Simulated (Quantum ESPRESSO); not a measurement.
**Angle-resolved view of monolayer HfNCl, strain -1 %**

Aim: the bands that angle-resolved photoemission would see on monolayer HfNCl, strain -1 %, and the vacuum level. Spin–orbit coupling is left out of the bands unless a step names it.

Program: Quantum ESPRESSO 7.5. Level of theory: DFT, PBEsol, plane waves, ultrasoft GBRV pseudopotentials, scalar-relativistic. Results are calculated unless marked as measured.

### Step 1. Starting point

The cell holds 6 atoms: 2 Cl, 2 Hf and 2 N. Its edges and angles: a = 3.529 Å, b = 3.529 Å, c = 21.205 Å, α = 90.0°, β = 90.0°, γ = 120.0°. It derives from HfNCl. How the cell was made: sheets cut from a layered crystal; 1 sheet; biaxial strain (%): -1. Regions: L1, 1 atom (1 Cl); L2, 2 atoms (1 N and 1 Hf); L3, 2 atoms (1 Hf and 1 N); rest, 1 atom (1 Cl). Vacuum lies along c.

### Step 2. Relaxing the atoms

Levels and vacuum steps follow bond lengths, so the atoms are relaxed first. A dispersion term is on.

relax.in

```
&control
  calculation = 'relax'
  prefix = 'pes'
  outdir = './tmp'
  pseudo_dir = './pp'
  tprnfor = .true.
  nstep = 45
  forc_conv_thr = 0.00117
/
&system
  ibrav = 0
  nat = 6
  ntyp = 3
  ecutwfc = 40.0
  ecutrho = 200.0
  occupations = 'smearing'
  nbnd = 32
  smearing = 'fd'
  degauss = 0.00147
  vdw_corr = 'dft-d3'
  dftd3_version = 4
/
&electrons
  conv_thr = 3.6e-08
  mixing_beta = 0.3
  electron_maxstep = 120
  mixing_mode = 'local-TF'
/
&ions
/
ATOMIC_SPECIES
Cl 35.4500 cl_pbesol_v1.4.uspp.F.UPF
Hf 178.4900 hf_pbesol_v1.uspp.F.UPF
N 14.0070 n_pbesol_v1.2.uspp.F.UPF
CELL_PARAMETERS angstrom
 3.528941028 0.000000000 0.000000000
 -1.764470514 3.056152578 0.000000000
 0.000000000 0.000000000 21.205206775
ATOMIC_POSITIONS crystal
Cl 0.333333333 0.666666667 0.646313281
Hf 0.666666667 0.333333333 0.561207377
N 0.000000000 0.000000000 0.540272788
N 0.666666667 0.333333333 0.459727212
Hf 0.000000000 0.000000000 0.438792623
Cl 0.333333333 0.666666667 0.353686719
K_POINTS automatic
6 6 1 0 0 0
```

On the command line:

```
$ OMP_NUM_THREADS=1 mpirun -n 4 pw.x -nk 4 -in relax.in > relax.out
```

The program printed:

```text
Program PWSCF v.7.5 starts

     This program is part of the open-source Quantum ESPRESSO suite
     for quantum simulation of materials; please cite
         "P. Giannozzi et al., J. Phys.:Condens. Matter 21 395502 (2009);
         "P. Giannozzi et al., J. Phys.:Condens. Matter 29 465901 (2017);
         "P. Giannozzi et al., J. Chem. Phys. 152 154105 (2020);
          URL
     in publications or presentations arising from this work. More details at

     Parallel version (MPI & OpenMP), running on       4 processor cores
     Number of MPI processes:                 4
     Threads/MPI process:                     1

     MPI processes distributed on     1 nodes
     137081 MiB available memory on the printing compute node when the environment starts

     Current dimensions of program PWSCF are:
     Max number of different atomic species (ntypx) = 10
     Max number of k-points (npk) =  40000
     Max angular momentum in pseudopotentials (lmaxx) =  4
     Message from routine setup:
     using ibrav=0 with symmetry is DISCOURAGED, use correct ibrav instead

     K-points division:     npool     =       4
     Subspace diagonalization in iterative solution of the eigenvalue problem:
     a serial algorithm will be used

     G-vector sticks info
     --------------------
     sticks:   dense  smooth     PW     G-vecs:    dense   smooth      PW
     Sum         595     499    151                73315    52967    8807

     Using Slab Decomposition

     bravais-lattice index     =            0
     lattice parameter (alat)  =       6.6687  a.u.
     unit-cell volume          =    1543.3291 (a.u.)^3
     number of atoms/cell      =            6
     number of atomic types    =            3
     number of electrons       =        48.00
     number of Kohn-Sham states=           32
     kinetic-energy cutoff     =      40.0000  Ry
     charge density cutoff     =     200.0000  Ry
     scf convergence threshold =      3.6E-08
     mixing beta               =       0.3000
     number of iterations used =            8  local-TF  mixing
     energy convergence thresh.=      1.0E-04
     force convergence thresh. =      1.2E-03
     Exchange-correlation= SLA  PW   PSX  PSC
                           (   1   4  10   8   0   0   0)
     nstep                     =           45

     celldm(1)=   6.668732  celldm(2)=   0.000000  celldm(3)=   0.000000
     celldm(4)=   0.000000  celldm(5)=   0.000000  celldm(6)=   0.000000

     crystal axes: (cart. coord. in units of alat)
               a(1) = (   1.000000   0.000000   0.000000 )
               a(2) = (  -0.500000   0.866025   0.000000 )
               a(3) = (   0.000000   0.000000   6.008943 )

     reciprocal axes: (cart. coord. in units 2 pi/alat)
               b(1) = (  1.000000  0.577350 -0.000000 )
               b(2) = (  0.000000  1.154701  0.000000 )
               b(3) = (  0.000000 -0.000000  0.166419 )

     PseudoPot. # 1 for Cl read from file:
     ./pp/cl_pbesol_v1.4.uspp.F.UPF
     Pseudo is Ultrasoft + core correction, Zval =  7.0
     Generated by new atomic code, or converted to UPF format
     Using radial grid of  909 points,  6 beta functions with:
                l(1) =   0
                l(2) =   0
                l(3) =   1
                l(4) =   1
                l(5) =   2
                l(6) =   2
     Q(r) pseudized with  8 coefficients,  rinner =    1.300   1.300   1.300
                                                       1.300   1.300

     PseudoPot. # 2 for Hf read from file:
     ./pp/hf_pbesol_v1.uspp.F.UPF
     Pseudo is Ultrasoft + core correction, Zval = 12.0
     Generated by new atomic code, or converted to UPF format
     Using radial grid of  921 points,  8 beta functions with:
                l(1) =   0
                l(2) =   0
                l(3) =   0
                l(4) =   1
                l(5) =   1
                l(6) =   2
                l(7) =   2
                l(8) =   3
     Q(r) pseudized with  6 coefficients,  rinner =    1.200   1.200   1.200
                                                       1.200   1.200   1.200
                                                       1.200

     PseudoPot. # 3 for N  read from file:
     ./pp/n_pbesol_v1.2.uspp.F.UPF
     Pseudo is Ultrasoft + core correction, Zval =  5.0
     Generated by new atomic code, or converted to UPF format
     Using radial grid of  729 points,  4 beta functions with:
                l(1) =   0
                l(2) =   0
                l(3) =   1
                l(4) =   1
     Q(r) pseudized with  8 coefficients,  rinner =    0.900   0.900   0.900

     atomic species   valence    mass     pseudopotential
     Cl                7.00    35.45000     Cl( 1.00)
     Hf               12.00   178.49000     Hf( 1.00)
     N                 5.00    14.00700     N ( 1.00)

     12 Sym. Ops., with inversion, found ( 6 have fractional translation)

   Cartesian axes

     site n.     atom                  positions (alat units)
         1        Cl     tau(   1) = (  -0.0000000   0.5773503   3.8836599  )
         2        Hf     tau(   2) = (   0.5000000   0.2886751   3.3722633  )
         3        N      tau(   3) = (   0.0000000   0.0000000   3.2464686  )
         4        N      tau(   4) = (   0.5000000   0.2886751   2.7624748  )
         5        Hf     tau(   5) = (   0.0000000   0.0000000   2.6366800  )
         6        Cl     tau(   6) = (  -0.0000000   0.5773503   2.1252835  )

     --------------------------------------------
     DFT-D3 Dispersion Correction (3-body terms):
     --------------------------------------------
       Reference C6 values for interpolation:

         atom   Coordination number   C6
         N          0.000            50.54
         N          0.994            44.25
         N          2.014            39.35
         N          2.990            31.16
         Cl         0.000           184.69
         Cl         0.997           180.80
         Hf         0.000          2882.48
         Hf         1.925          1560.77
         Hf         3.884           841.95

       Values used:

         atom   Coordination number  R0_AB[au]  C6      C8
         Cl         2.980            2.933    180.80   7543.49
         Hf        13.300            4.011    841.95 170130.07
         N          4.116            2.478     31.16    687.49
         N          4.116            2.478     31.16    687.49
         Hf        13.300            4.011    841.95 170130.07
         Cl         2.980            2.933    180.80   7543.49

         Molecular C6 ( Ry / a.u.^6 ) =      9120.54

[...]
Gradient error          =      1.3E-03 Ry/Bohr

     number of scf cycles    =   5
     number of bfgs steps    =   4

     energy             old  =    -424.6042246549 Ry
     energy             new  =    -424.6042330448 Ry

     CASE: energy            _new < energy            _old

     new trust radius        =       0.0046478166 bohr
     new conv_thr            =       0.0000000004 Ry

ATOMIC_POSITIONS (crystal)
[...]
Hf               0.0000000000       -0.0000000000        0.4386114501
Cl               0.3333333330        0.6666666670        0.3542006379

     XML data file
     NEW-OLD atomic charge density approx. for the potential

     Check: negative core charge=   -0.000016

[...]
per-process dynamical memory:    91.8 Mb

     Self-consistent Calculation

[...]
Threshold (ethr) on eigenvalues was too large:
     Diagonalizing with lowered threshold

[...]
total energy              =    -424.60424255 Ry
[...]
iteration #  5     ecut=    40.00 Ry     beta= 0.30
     Davidson diagonalization with overlap
     ethr =  7.10E-09,  avg # of iterations =  1.3

[...]
total cpu time spent up to now is      213.0 secs

     total energy              =    -424.60424219 Ry
     estimated scf accuracy    <       0.00000132 Ry

     iteration #  6     ecut=    40.00 Ry     beta= 0.30
     Davidson diagonalization with overlap
     ethr =  2.75E-09,  avg # of iterations =  2.4

     negative rho (up, down):  2.497E-01 0.000E+00

     total cpu time spent up to now is      215.1 secs

     total energy              =    -424.60424246 Ry
     estimated scf accuracy    <       0.00000030 Ry

     iteration #  7     ecut=    40.00 Ry     beta= 0.30
     Davidson diagonalization with overlap
     ethr =  6.29E-10,  avg # of iterations =  2.0

     negative rho (up, down):  2.497E-01 0.000E+00

     total cpu time spent up to now is      218.0 secs

     total energy              =    -424.60424241 Ry
     estimated scf accuracy    <       0.00000011 Ry

     iteration #  8     ecut=    40.00 Ry     beta= 0.30
     Davidson diagonalization with overlap
     ethr =  2.25E-10,  avg # of iterations =  3.9

     negative rho (up, down):  2.497E-01 0.000E+00

     total cpu time spent up to now is      220.8 secs

     total energy              =    -424.60424241 Ry
     estimated scf accuracy    <       0.00000019 Ry

     iteration #  9     ecut=    40.00 Ry     beta= 0.30
     Davidson diagonalization with overlap
     ethr =  2.25E-10,  avg # of iterations =  2.3

     negative rho (up, down):  2.497E-01 0.000E+00

     total cpu time spent up to now is      223.4 secs

     total energy              =    -424.60424241 Ry
     estimated scf accuracy    <       0.00000003 Ry

     iteration # 10     ecut=    40.00 Ry     beta= 0.30
     Davidson diagonalization with overlap
     ethr =  5.43E-11,  avg # of iterations =  3.3

     negative rho (up, down):  2.497E-01 0.000E+00

     total cpu time spent up to now is      225.7 secs

     total energy              =    -424.60424242 Ry
     estimated scf accuracy    <          5.5E-10 Ry

     iteration # 11     ecut=    40.00 Ry     beta= 0.30
     Davidson diagonalization with overlap
     ethr =  1.15E-12,  avg # of iterations =  4.1

     negative rho (up, down):  2.497E-01 0.000E+00

     total cpu time spent up to now is      227.8 secs

     total energy              =    -424.60424242 Ry
     estimated scf accuracy    <          9.2E-10 Ry

     iteration # 12     ecut=    40.00 Ry     beta= 0.30
     Davidson diagonalization with overlap
     ethr =  1.15E-12,  avg # of iterations =  2.0

     negative rho (up, down):  2.497E-01 0.000E+00

     total cpu time spent up to now is      229.1 secs

     End of self-consistent calculation

          k = 0.0000 0.0000 0.0000 (  6597 PWs)   bands (ev):

[...]
k = 0.0000 0.1925 0.0000 (  6603 PWs)   bands (ev):

[...]
k = 0.0000 0.3849 0.0000 (  6586 PWs)   bands (ev):

[...]
k = 0.0000-0.5774 0.0000 (  6634 PWs)   bands (ev):

[...]
k = 0.1667 0.2887 0.0000 (  6593 PWs)   bands (ev):

[...]
k = 0.1667 0.4811 0.0000 (  6581 PWs)   bands (ev):

   -60.7193 -60.7122 -29.7540 -29.7330 -29.5433 -29.4677 -29.4251 -29.3853
   -14.3398 -14.3269 -12.6159 -12.1963  -5.1288  -4.1263  -3.9722  -3.7542
    -3.3504  -3.2559  -2.8354  -2.2843  -1.9083  -1.5806  -0.8655  -0.4153
     3.0854   4.1985   5.0846   5.3320   5.6817   5.9995   6.5772   7.1316

          k = 0.3333 0.5774 0.0000 (  6585 PWs)   bands (ev):

   -60.7143 -60.7143 -29.7269 -29.7269 -29.6186 -29.5014 -29.4151 -29.4151
   -14.2610 -14.2581 -12.2967 -12.2967  -4.5812  -4.5812  -3.7921  -3.7011
    -3.7011  -3.1318  -3.1110  -2.2667  -2.2667  -1.3366  -1.3366  -0.1342
     2.3996   3.5873   5.4444   5.4444   6.0626   6.3630   7.1218   7.1218

     the Fermi energy is     0.9313 ev

!    total energy              =    -424.60424242 Ry
     estimated scf accuracy    <          2.0E-10 Ry
     smearing contrib. (-TS)   =       0.00000000 Ry
     internal energy E=F+TS    =    -424.60424242 Ry

     The total energy is F=E-TS. E is the sum of the following terms:
     one-electron contribution =   -2324.31702541 Ry
     hartree contribution      =    1167.42953815 Ry
     xc contribution           =    -180.31295918 Ry
     ewald contribution        =     912.68121613 Ry
     DFT-D3 Dispersion         =      -0.08501211 Ry

     convergence has been achieved in  12 iterations

     negative rho (up, down):  2.497E-01 0.000E+00

     Forces acting on atoms (cartesian axes, Ry/au):

     atom    1 type  1   force =     0.00000000   -0.00000000   -0.00028627
     atom    2 type  2   force =     0.00000000   -0.00000000   -0.00081129
     atom    3 type  3   force =     0.00000000    0.00000000   -0.00002574
     atom    4 type  3   force =     0.00000000    0.00000000    0.00002574
     atom    5 type  2   force =     0.00000000    0.00000000    0.00081129
     atom    6 type  1   force =     0.00000000    0.00000000    0.00028627

     Total force =     0.001217     Total SCF correction =     0.000021
     Energy error            =      9.4E-06 Ry
     Gradient error          =      8.1E-04 Ry/Bohr

     bfgs converged in   6 scf cycles and   5 bfgs steps
     (criteria: energy <  1.0E-04 Ry, force <  1.2E-03 Ry/Bohr)

     End of BFGS Geometry Optimization

     Final energy             =    -424.6042424178 Ry

     File ./tmp/pes.bfgs deleted, as requested
Begin final coordinates

ATOMIC_POSITIONS (crystal)
Cl               0.3333333330        0.6666666670        0.6457993621
Hf               0.6666666670        0.3333333330        0.5613885499
N               -0.0000000000       -0.0000000000        0.5401655271
N                0.6666666670        0.3333333330        0.4598344729
Hf               0.0000000000       -0.0000000000        0.4386114501
Cl               0.3333333330        0.6666666670        0.3542006379
End final coordinates

     XML data file, charge density, pseudopotentials, collected wavefunctions

     Called by init_run:

     Called by electrons:

     Called by c_bands:

     Called by *egterg:

     Called by h_psi:
                                        0.00s GPU  (     624 calls)

     General routines

     Parallel routines

=------------------------------------------------------------------------------=
   JOB DONE.
=------------------------------------------------------------------------------=
Note: The following floating-point exceptions are signalling: IEEE_UNDERFLOW_FLAG IEEE_DENORMAL
Note: The following floating-point exceptions are signalling: IEEE_UNDERFLOW_FLAG IEEE_DENORMAL
Note: The following floating-point exceptions are signalling: IEEE_UNDERFLOW_FLAG IEEE_DENORMAL
Note: The following floating-point exceptions are signalling: IEEE_UNDERFLOW_FLAG IEEE_DENORMAL
```

Elapsed: 3.8 min, on 4 MPI ranks of Intel Xeon at 2.70GHz, shared host.

Relaxation path:

```csv
step,energy less that of the first step (eV),largest force (eV/Å)
1,0.0000,0.1694
2,-0.0013,0.0755
3,-0.0017,0.0380
4,-0.0018,0.0360
5,-0.0019,0.0338
6,-0.0021,0.0209
```

The atoms that moved most (Å):

```csv
atom,dx,dy,dz,length
Cl6,0.000,0.000,0.011,0.011
Cl1,0.000,0.000,-0.011,0.011
```

The relaxed structure:

```cif
data_structure
_symmetry_space_group_name_H-M 'P 1'
_symmetry_Int_Tables_number 1
_cell_length_a 3.5289
_cell_length_b 3.5289
_cell_length_c 21.2052
_cell_angle_alpha 90.000
_cell_angle_beta 90.000
_cell_angle_gamma 120.000
_cell_volume 228.70
loop_
_atom_site_label
_atom_site_type_symbol
_atom_site_fract_x
_atom_site_fract_y
_atom_site_fract_z
_atom_site_occupancy
Cl1 Cl 0.33333 0.66667 0.64580 1
Hf2 Hf 0.66667 0.33333 0.56139 1
N3 N 0.00000 0.00000 0.54017 1
N4 N 0.66667 0.33333 0.45983 1
Hf5 Hf 0.00000 0.00000 0.43861 1
Cl6 Cl 0.33333 0.66667 0.35420 1
```

A gap read on the k-mesh alone can miss the band edges.

Numbers from this step:

```
free energy       : -5777.0350 eV
Fermi energy      : 0.9313 eV
gap on the k-mesh : 2.364 eV
```

The relaxation ends 0.3 meV an atom lower, with a largest force of 0.021 eV/Å.

(Continued in part 2 of 3.)

[Logs are printed without paths, hosts, clocks, repeated set-up lines and the standing remarks that a program may print on its own settings, such as how far it seeks lower states.]

[Hosts, paths, dates, database ids (printed as entryN), source tags and the programs' standing remarks are cut or masked in the printed files.]

[Maps of the electrostatic potential energy from the unnamed code leave out the sawtooth potential of an applied field or a dipole correction, so their vacuum need not be flat; work functions include it.]
